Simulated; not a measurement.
**ThTi2O6 (C2/m):Sb_O, thermodynamic levels from a 36-atom cell**

Aim: at which Fermi levels does Sb_O in ThTi2O6 (C2/m) change its charge? The model is a cell of 36 host atoms with 1 O taken out and 1 Sb put in.

Program: an electronic-structure code. Level of theory: place-levels on PBEsol runs: charge-transition levels and formation energies with image-charge correction and potential alignment at the atomic sites. Results are calculated unless marked as measured.

**1. Set-up**

The cell holds 36 atoms: 4 Th, 8 Ti, 23 O and 1 Sb. Its edges and angles: a = 7.981 Å, b = 8.814 Å, c = 10.563 Å, α = 47.6°, β = 103.6°, γ = 77.8°. It derives from ThTi2O6 (space group C2/m). Nearest the centre at fractional (0.437, 0.161, 0.563): Sb14 at 0.00 Å, Ti8 at 1.97 Å, Ti5 at 1.97 Å, Ti10 at 2.10 Å, O20 at 2.54 Å, O17 at 2.54 Å, O24 at 2.63 Å, O21 at 2.63 Å.

Known beforehand: the electronic dielectric constant, principal values (5.17, 5.68, 5.77), and the static one, principal values (19.82, 32.71, 40.56), from a response run on this crystal (DFPT, PBEsol) at that run's own cell.

The cell's shortest repeat is 7.6 Å.

**2. The runs of each charge state**

A transition level is the Fermi level at which two charge states cost the same, so each charge needs its own total energy, at its own relaxed structure.

Each atom starts 0.08 Å or so off its site in a random direction: a symmetric start keeps its symmetry, and would miss off-centre moves and Jahn–Teller distortions. Forces are taken at the zone centre alone. The cell holds 1 electron more than the neutral one, with a uniform background that keeps it neutral on the whole.

The sampling was tested on the host first: at the k-points planned (1x1x1 Gamma-centred) its energy lies -0.003 eV an atom from the dense-mesh value, under the bound of 0.02 eV set for this test; that bounds the host's error, not the defect's.

One state's input; the others differ in charge, spin, start and seed, and in occupations where the table says so.

Input file qm1.relax/input.yaml:

```yaml
crystal:
  lattice:
    - [-3.45695774, 3.80888117, 6.10237133]
    - [6.39536449, 0.0, 6.06550118]
    - [9.85232223, 3.80888117, -0.03687014]
  atoms:
    - { symbol: Th, position: [0.0, 0.0, 0.0] }
    - { symbol: Th, position: [0.0, 0.0, 0.5] }
    - { symbol: Th, position: [0.5, 0.5, 0.0] }
    - { symbol: Th, position: [0.5, 0.5, 0.5] }
    - { symbol: Ti, position: [0.21492243, 0.39172326, 0.28507757] }
    - { symbol: Ti, position: [0.21492243, 0.39172326, 0.78507757] }
    - { symbol: Ti, position: [0.71492243, 0.89172326, 0.28507757] }
    - { symbol: Ti, position: [0.71492243, 0.89172326, 0.78507757] }
    - { symbol: Ti, position: [0.28507757, 0.10827674, 0.21492243] }
    - { symbol: Ti, position: [0.28507757, 0.10827674, 0.71492243] }
    - { symbol: Ti, position: [0.78507757, 0.60827674, 0.21492243] }
    - { symbol: Ti, position: [0.78507757, 0.60827674, 0.71492243] }
    - { symbol: O, position: [0.43689662, 0.16078592, 0.06310338] }
    - { symbol: O, position: [0.43689662, 0.16078592, 0.56310338] }
    - { symbol: O, position: [0.93689662, 0.66078592, 0.06310338] }
    - { symbol: O, position: [0.93689662, 0.66078592, 0.56310338] }
    - { symbol: O, position: [0.06310338, 0.33921408, 0.43689662] }
    - { symbol: O, position: [0.06310338, 0.33921408, 0.93689662] }
    - { symbol: O, position: [0.56310338, 0.83921408, 0.43689662] }
    - { symbol: O, position: [0.56310338, 0.83921408, 0.93689662] }
    - { symbol: O, position: [0.27434707, 0.61943501, 0.22565293] }
    - { symbol: O, position: [0.27434707, 0.61943501, 0.72565293] }
    - { symbol: O, position: [0.77434707, 0.11943501, 0.22565293] }
    - { symbol: O, position: [0.77434707, 0.11943501, 0.72565293] }
    - { symbol: O, position: [0.16786483, 0.14309006, 0.33213517] }
    - { symbol: O, position: [0.16786483, 0.14309006, 0.83213517] }
    - { symbol: O, position: [0.66786483, 0.64309006, 0.33213517] }
    - { symbol: O, position: [0.66786483, 0.64309006, 0.83213517] }
    - { symbol: O, position: [0.33213517, 0.35690994, 0.16786483] }
    - { symbol: O, position: [0.33213517, 0.35690994, 0.66786483] }
    - { symbol: O, position: [0.83213517, 0.85690994, 0.16786483] }
    - { symbol: O, position: [0.83213517, 0.85690994, 0.66786483] }
    - { symbol: O, position: [0.22565293, 0.88056499, 0.27434707] }
    - { symbol: O, position: [0.22565293, 0.88056499, 0.77434707] }
    - { symbol: O, position: [0.72565293, 0.38056499, 0.27434707] }
    - { symbol: O, position: [0.72565293, 0.38056499, 0.77434707] }
  supercell: [1, 1, 1]
  defects: [{ substitution: { at: 13, symbol: Sb } }]
total_charge: -1
basis:
  ecutwfc: 420
  xc_grid: 2
hamiltonian:
  xc: pbesol
kpoints:
  mp_grid: { grid: [1, 1, 1] }
scf:
  occupations: { method: fixed }
  max_iter: 60
output:
  forces: true
  charged_corrections:
    epsilon: [[5.55, 0.0, 0.29], [0.0, 5.68, 0.0], [0.29, 0.0, 5.39]]
    static_epsilon: [[24.63, 0.0, 6.23], [0.0, 40.56, 0.0], [6.23, 0.0, 27.9]]
relax:
  f_tol: 0.02
  max_steps: 80
  random_displacement: { amplitude: 0.08, seed: 6297 }
checkpoint:
  write: "../qm1.relax.run"
  compress: false
  write_wavefunctions: true
  write_every: 100000
```

Command:

```
$ dft run input.yaml --threads 4 --pin off --max-ram 7536MiB --backend cpu --events-out ev --progress --plain --runs-dir out
```

Defect states can disperse in a cell of this size, so the energy is taken again at a 2×2×2 shifted mesh, on the relaxed structure.

The run of this state that the levels use, under PBEsol:

Input file qm1.point/input.yaml:

```yaml
crystal:
  checkpoint: "../qm1.relax.run"
  host: checkpoint
total_charge: -1
basis:
  ecutwfc: 420
  xc_grid: 2
hamiltonian:
  xc: pbesol
kpoints:
  mp_grid: { grid: [2, 2, 2], shift: [0.5, 0.5, 0.5] }
scf:
  occupations: { method: fermi_dirac, width: 0.01 }
  max_iter: 60
output:
  forces: true
  eigenvalues: true
  charged_corrections:
    epsilon: [[5.55, 0.0, 0.29], [0.0, 5.68, 0.0], [0.29, 0.0, 5.39]]
    static_epsilon: [[24.63, 0.0, 6.23], [0.0, 40.56, 0.0], [6.23, 0.0, 27.9]]
    defect_position: [0.436897, 0.160786, 0.563103]
  eigenstates: { localisation: true }
  populations: true
  band_densities: [{ bands: [v1, v1] }, { bands: [c1, c1] }]
  write_density: true
  write_potential: true
  volumetric_format: npy
checkpoint:
  read: "../qm1.relax.run"
  write: "../qm1.point.run"
  compress: false
  write_wavefunctions: false
  write_every: 100000
```

Relaxations under PBEsol at the zone centre alone; times on 4 threads of Arm Neoverse V1, shared host:

| charge | moment (μB) | occupations | outcome | steps | largest displacement against the far atoms (Å) | time |
| --- | --- | --- | --- | --- | --- | --- |
| −1 | 0 | fixed | converged | 19 | 1.43 | 46 s |
| 0 | 1 | fixed | converged | 25 | 1.83 | 2.1 min |

Single points under PBEsol at a 2×2×2 shifted mesh; times on 4 threads of Arm Neoverse V1, shared host:

| charge | moment (μB) | occupations | outcome | time |
| --- | --- | --- | --- | --- |
| −1 | 0 | fermi-dirac | converged | 34 s |
| 0 | 1 | fermi-dirac | converged | 82 s |

Distances (Å) from Sb14 to the nearest atoms after relaxation with PBEsol:

| charge | moment (μB) | 1. | 2. | 3. | 4. | 5. | 6. |
| --- | --- | --- | --- | --- | --- | --- | --- |
| −1 | 0 | Ti 2.54 | Ti 2.54 | O 2.67 | O 2.67 | Ti 2.85 | O 2.85 |
| 0 | 1 | O 2.35 | O 2.35 | Ti 2.70 | Ti 2.70 | O 2.78 | Ti 2.85 |

**3. Levels against the band edges, PBEsol**

A charged cell interacts with its images and the background, and its potential has another zero than the host's. place-levels removes the first by a point-charge model, screened by the static dielectric constant since the ions have relaxed around the charge, and the second by comparing potentials at atoms far from the defect.

The host is a run of the defect-free crystal in the same cutoffs, grids and k-points, so that basis and sampling errors cancel in part in the differences. Its band edges come from a run of the primitive cell that searches the zone for them. The host is run in a cell of 18 atoms on a matching mesh. Chemical potentials are energies per atom of O (O2 molecule) and Sb (A7 rhombohedral), run with the same functional and cutoff.

Input file levels.point.yaml:

```yaml
host:
  run: host.point.run
  levels_from: { run: edges.point.run }
states: [qm1.point.run, q0_M1.point.run]
geometry_from:
  qm1.point.run: qm1.relax.run
  q0_M1.point.run: q0_M1.relax.run
  host.point.run: host.relax.run
chemical_potentials:
  O:
    energy: -558.282649
    dataset: "<sha256 of the dataset>"
  Sb:
    energy: -6408.086395
    dataset: "<sha256 of the dataset>"
epsilon:
  - [5.55, 0.0, 0.29]
  - [0.0, 5.68, 0.0]
  - [0.29, 0.0, 5.39]
static_epsilon:
  - [24.63, 0.0, 6.23]
  - [0.0, 40.56, 0.0]
  - [6.23, 0.0, 27.9]
vertical:
  - { from: qm1.point.run, to: qm1.point_neutral.run }
```

Command:

```
$ dft place-levels levels.point.yaml -- --threads 4 --pin off --max-ram 7536MiB
```

Numbers of over 12 decimals in the logs are rounded to 6 here.

The log of the run:

```text
[... repeated set-up lines and file paths are left out, and long positions are rounded to six places ...]
(0/-1) 2.369 eV above the valence edge, 0.601 eV under the conduction edge
formation energy of charge 0: +9.439 eV with the Fermi level at the valence edge
formation energy of charge -1: +11.808 eV with the Fermi level at the valence edge
vertical -1 to 0: no energy, since no alignment is typed
  the change from vertical[0].from (qm1.point.run) to vertical[0].to (qm1.point_neutral.run): by its potential at epsilon [[5.55, 0, 0.29], [0, 5.68, 0], [0.29, 0, 5.39]] it stands at 0.440 0.997 0.561, with an rms radius of about 3.2 Å (2.0 1.6 2.0 Å across [...]
  edges by pbesol of host.levels_from (edges.point.run), its mesh sampled to repeats of 30.47 Å (the valence edge +0.162 eV and the conduction edge -0.188 eV from those of the host's own run), gap 2.970 eV; the host is sampled to repeats of 15.96 Å
  the defect's cells are sampled to repeats of 15.96 Å, like sampling
  charge 0: +0.000 eV for its dipole among its images, +0.000 omitted
  charge -1: -91366.4685 eV with its correction of -0.665 eV, at epsilon [[24.63, 0, 6.23], [0, 40.56, 0], [6.23, 0, 27.9]], aligned at sites: +0.7526 eV, mean over 21 atomic sites at or beyond 3.81 Å from the host's site at [0.4374, 0.1641, 0.5626] by the [...]
  of states[1] (q0_M1.point.run): its alignment with the host at atomic sites is doubtful: the mean over the far sites moves by -0.0963 eV from their farther parts to their nearer, more than 0.05 eV. [...]
  of states[0] (qm1.point.run): it parts from the run at its places by a charge that spreads by about 2 Å along one vector (1.2 Å or more is wide), by its potential at epsilon [[5.55, 0, 0.29], [0, 5.68, 0], [0.29, 0, 5.39]], taken for that of held ions (one [...]
  of vertical[0].from (qm1.point.run): its sublattices stand up to 0.1914 Å off the host's, which by the two runs' forces adds about +0.08 eV to its energy against the host's, and moves the band edges: relax the crystal first, and build the cells on it; [...]
```

The job ended after 0.22 s (4 threads of Arm Neoverse V1, shared host).

Under PBEsol the gap is 2.97 eV, (0/−1) 2.37 eV.

Levels between the charges placed, in eV above the valence top:

|  | gap (eV) | (0/−1) |
| --- | --- | --- |
| PBEsol | 2.97 | 2.37 |

Corrections by state:

| charge | moment (μB) | image terms and alignment (eV) | band filling (eV) | ε used | over the lowest of its charge, as the program ranks them, band filling apart (eV) |
| --- | --- | --- | --- | --- | --- |
| 0 | 1.0 | 0.000 | - | - | 0.000 |
| −1 | 0.0 | -0.665 | - | principal values (19.82, 32.71, 40.56) | 0.000 |

The charged structures listed were also run neutral, and place-levels reads from each pair, by the potential or the spins, how wide the charge is by which they differ; that can be the carrier of either run.

| charge | rms radius (Å) | spread where it is widest against the cell (Å) | wide from (Å) | reading |
| --- | --- | --- | --- | --- |
| −1 | 3.2 | 2.00 | 1.15 | wide |

The neutral runs of these pairs need not share the spin of the lowest neutral state, and very wide values only mean spread over the cell.

From the program's caveats on the states, each cut to its opening words:

- charge 0 (1 μB): its alignment with the host at atomic sites is doubtful: the mean over the far sites moves by -0.0963 eV from their farther parts to their nearer, more than [...]
- charge 0 (1 μB): its sublattices stand up to 0.1406 Å off the host's, which by the two runs' forces adds about +0.10 eV to its energy against the host's, and moves the band [...]
- charge −1: it parts from the run at its places by a charge that spreads by about 2 Å along one vector (1.2 Å or more is wide), by its potential at epsilon [[5.55, 0, [...]
- charge −1: its alignment with the host at atomic sites is doubtful: the mean over the far sites moves by -0.1288 eV from their farther parts to their nearer, more than [...]
- charge −1: the host's ions (past the first shell or, of a walk that freed a part, those that it held) aren't shown at rest: they stand up to 0.665 Å off their sites, 2.76 [...]
- charge −1: its sublattices stand up to 0.1914 Å off the host's, which by the two runs' forces adds about +0.08 eV to its energy against the host's, and moves the band [...]

Chemical potentials of the elements' reference phases, run alike. Formation energies (elemental references), with the Fermi level at the valence top and at the conduction bottom (gap 2.97 eV):

| charge | at valence top (eV) | at conduction bottom (eV) | correction included (eV) |
| --- | --- | --- | --- |
| 0 | 9.44 | 9.44 | 0.00 |
| −1 | 11.81 | 8.84 | -0.67 |

```
Fermi level (eV)  lowest formation energy (eV)
            0.00                          9.44
            0.27                          9.44
            0.54                          9.44
            0.81                          9.44
            1.08                          9.44
            1.35                          9.44
            1.62                          9.44
            1.89                          9.44
            2.16                          9.44
            2.43                          9.38
            2.70                          9.11
            2.97                          8.84
```

**4. Effect of the sampling**

The relaxations' own energies give the levels at their sampling, for comparison.

Input file levels.relax_mesh.yaml:

```yaml
host:
  run: host.relax.run
  levels_from: { run: edges.relax.run }
states: [qm1.relax.run, q0_M1.relax.run]
chemical_potentials:
  O:
    energy: -558.282649
    dataset: "<sha256 of the dataset>"
  Sb:
    energy: -6408.086395
    dataset: "<sha256 of the dataset>"
```

Command:

```
$ dft place-levels levels.relax_mesh.yaml -- --threads 4 --pin off --max-ram 7536MiB
```

The log of the run:

```text
(0/-1) 2.679 eV above the valence edge, 0.291 eV under the conduction edge
formation energy of charge 0: +8.985 eV with the Fermi level at the valence edge
formation energy of charge -1: +11.664 eV with the Fermi level at the valence edge
  edges by pbesol of host.levels_from (edges.relax.run), its mesh sampled to repeats of 30.47 Å (the valence edge +0.044 eV and the conduction edge -0.260 eV from those of the host's own run), gap 2.970 eV; the host is sampled to repeats of 7.62 Å
[... the lines on each state left out ...]
```

It took 0.11 s on 4 threads.

Levels between neighbouring charges, in eV above the valence top:

|  | gap (eV) | (0/−1) |
| --- | --- | --- |
| the zone centre alone | 2.97 | 2.68 |
| a 2×2×2 shifted mesh | 2.97 | 2.37 |

Going from the zone centre alone to a 2×2×2 shifted mesh moves the levels that carry no band-filling term by up to 0.31 eV and formation energies against the elements by up to 0.45 eV.

**5. Placing the levels, r2SCAN**

r2SCAN on the same structure is run to see how far the result rests on the functional, though not on the errors that semilocal functionals share; the sampling changes too, to the zone centre alone, so differences hold both changes.

Input file qm1.r2scan/input.yaml:

```yaml
crystal:
  checkpoint: "../qm1.relax.run"
  host: checkpoint
total_charge: -1
basis:
  ecutwfc: 500
  xc_grid: 2
hamiltonian:
  xc: r2scan
kpoints:
  mp_grid: { grid: [1, 1, 1] }
scf:
  occupations: { method: fermi_dirac, width: 0.01 }
  max_iter: 60
output:
  forces: true
  eigenvalues: true
  charged_corrections:
    epsilon: [[5.55, 0.0, 0.29], [0.0, 5.68, 0.0], [0.29, 0.0, 5.39]]
    static_epsilon: [[24.63, 0.0, 6.23], [0.0, 40.56, 0.0], [6.23, 0.0, 27.9]]
    defect_position: [0.436897, 0.160786, 0.563103]
checkpoint:
  write: "../qm1.r2scan.run"
  compress: false
  write_wavefunctions: false
  write_every: 100000
```

The job ended after 8.8 s (4 threads; peak memory 0.99 GiB).

Input file levels.r2scan.yaml:

```yaml
host:
  run: host.r2scan.run
  levels_from: { run: edges.r2scan.run }
states: [qm1.r2scan.run, q0_M1.r2scan.run]
geometry_from:
  qm1.r2scan.run: qm1.relax.run
  q0_M1.r2scan.run: q0_M1.relax.run
  host.r2scan.run: host.relax.run
chemical_potentials:
  O:
    energy: -565.983079
    dataset: "<sha256 of the dataset>"
  Sb:
    energy: -6499.126776
    dataset: "<sha256 of the dataset>"
```

Command:

```
$ dft place-levels levels.r2scan.yaml -- --threads 4 --pin off --max-ram 7536MiB
```

The log of the run:

```text
(0/-1) 2.859 eV above the valence edge, 0.529 eV under the conduction edge
formation energy of charge 0: +9.870 eV with the Fermi level at the valence edge
formation energy of charge -1: +12.729 eV with the Fermi level at the valence edge
  edges by r2scan of host.levels_from (edges.r2scan.run), its mesh sampled to repeats of 30.47 Å (the valence edge +0.055 eV and the conduction edge -0.245 eV from those of the host's own run), gap 3.387 eV; the host is sampled to repeats of 7.62 Å
[... the lines on each state left out ...]
```

It took 0.16 s on 4 threads.

Under r2SCAN the gap is 3.39 eV, (0/−1) 2.86 eV.

**6. Another choice**

In this try the input is made faulty on purpose, to show what that does.

A choice is tested by changing it alone.

Input file levels.try0.yaml:

```yaml
host:
  run: host.point.run
  levels_from: { run: edges.point.run }
states: [qm1.point.run, q0_M1.point.run]
geometry_from:
  qm1.point.run: qm1.relax.run
  q0_M1.point.run: q0_M1.relax.run
  host.point.run: host.relax.run
chemical_potentials:
  O:
    energy: -558.282649
    dataset: "<sha256 of the dataset>"
  Sb:
    energy: -6408.086395
    dataset: "<sha256 of the dataset>"
epsilon: 1.0001
static_epsilon: 1.0001
vertical:
  - { from: qm1.point.run, to: qm1.point_neutral.run }
```

Command:

```
$ dft place-levels levels.try0.yaml -- --threads 4 --pin off --max-ram 7536MiB
```

The log of the run:

```text
(0/-1) 3.148 eV above the valence edge (+4.041 eV without the band-filling correction), in the conduction band
formation energy of charge 0: +9.439 eV with the Fermi level at the valence edge
formation energy of charge -1: +12.587 eV with the Fermi level at the valence edge
vertical -1 to 0: no energy, since no alignment is typed
[...]
[... the lines on each state left out ...]
```

It took 0.22 s on 4 threads.

The change: no screening of the image charge.

Levels in eV above the valence top; the changed ones are not the defect's:

|  | gap (eV) | (0/−1) |
| --- | --- | --- |
| changed | 2.97 | 3.15 |
| as set up | 2.97 | 2.37 |

The largest shift is 0.78 eV, band-filling terms included.

**7. Cost and result**

Levels between neighbouring charges, in eV above each run's own valence top:

|  | gap (eV) | (0/−1) | CPU time a state at this stage (restarts are quicker than cold starts) |
| --- | --- | --- | --- |
| PBEsol, 2×2×2 shifted mesh | 2.97 | 2.37 | 3.7 min |
| r2SCAN on PBEsol structures, zone centre alone | 3.39 | 2.86 | 63 s |

**8. Results**

```yaml
gap_of_the_host: 2.97 eV (PBEsol)
level_0_minus_1: 2.37 eV above the valence top
lowest_of_the_charges_placed_just_above_the_valence_top_0p02_ev: 0
lowest_of_the_charges_placed_just_below_the_conduction_bottom_0p02_ev: −1
lowest_formation_energy_at_mid_gap_of_the_charges_run_elemental_references: 9.44 eV
```

What this shows: Of the charges placed (−1 and 0), the lowest changes at 2.37 eV (0/−1) above the valence top, in a gap of 2.97 eV. (0/−1) lies nearer to a band edge than the share of the finite-size correction in it (0.67 eV), and that correction holds for a localised charge alone. Charges above 0 and below −1 were not placed, so these runs say nothing of levels that involve them. States placed: 0 at 1 μB; −1 at 0 μB. Other spin states or structures, where not listed, weren't placed. At charge −1 and 0 the atom put in ends up to 1.8 Å from its starting place, so the name tells the start alone and the levels can join different sites. Sb is taken at its element; compounds, which aren't counted here, bound the chemical potentials and would shift these formation energies. Going from the zone centre alone to a 2×2×2 shifted mesh moves the levels that carry no band-filling term by up to 0.31 eV and formation energies against the elements by up to 0.45 eV. The program doubts the alignment of potentials for at least one state, a sign that the cell is small. What this leaves open: the images are only 7.6 Å apart; PBEsol makes the gap too small and tends to spread out bound carriers; where a gas molecule sets a chemical potential or the host's formation energy, its binding is uncorrected; spin–orbit coupling, which can matter with heavy atoms, is left out; force components of up to 0.77 eV/Å remain in a run at the final settings.

[Logs are printed without paths, hosts, clocks, repeated set-up lines and the standing remarks that a program may print on its own settings, such as how far it seeks lower states.]

[Hosts, paths, dates, database ids (printed as entryN), source tags and the programs' standing remarks are cut or masked in the printed files.]

[Where a table of states has a column of steps, it counts the stored structures, which are thinned; the runs took as many ionic steps or more.]

[A defect's name tells the site on which it was built; relaxed atoms can leave that site.]

[For some hosts the program warned that the k-mesh of the response run may be too coarse for force constants and the static dielectric constant; such warnings are not shown here.]
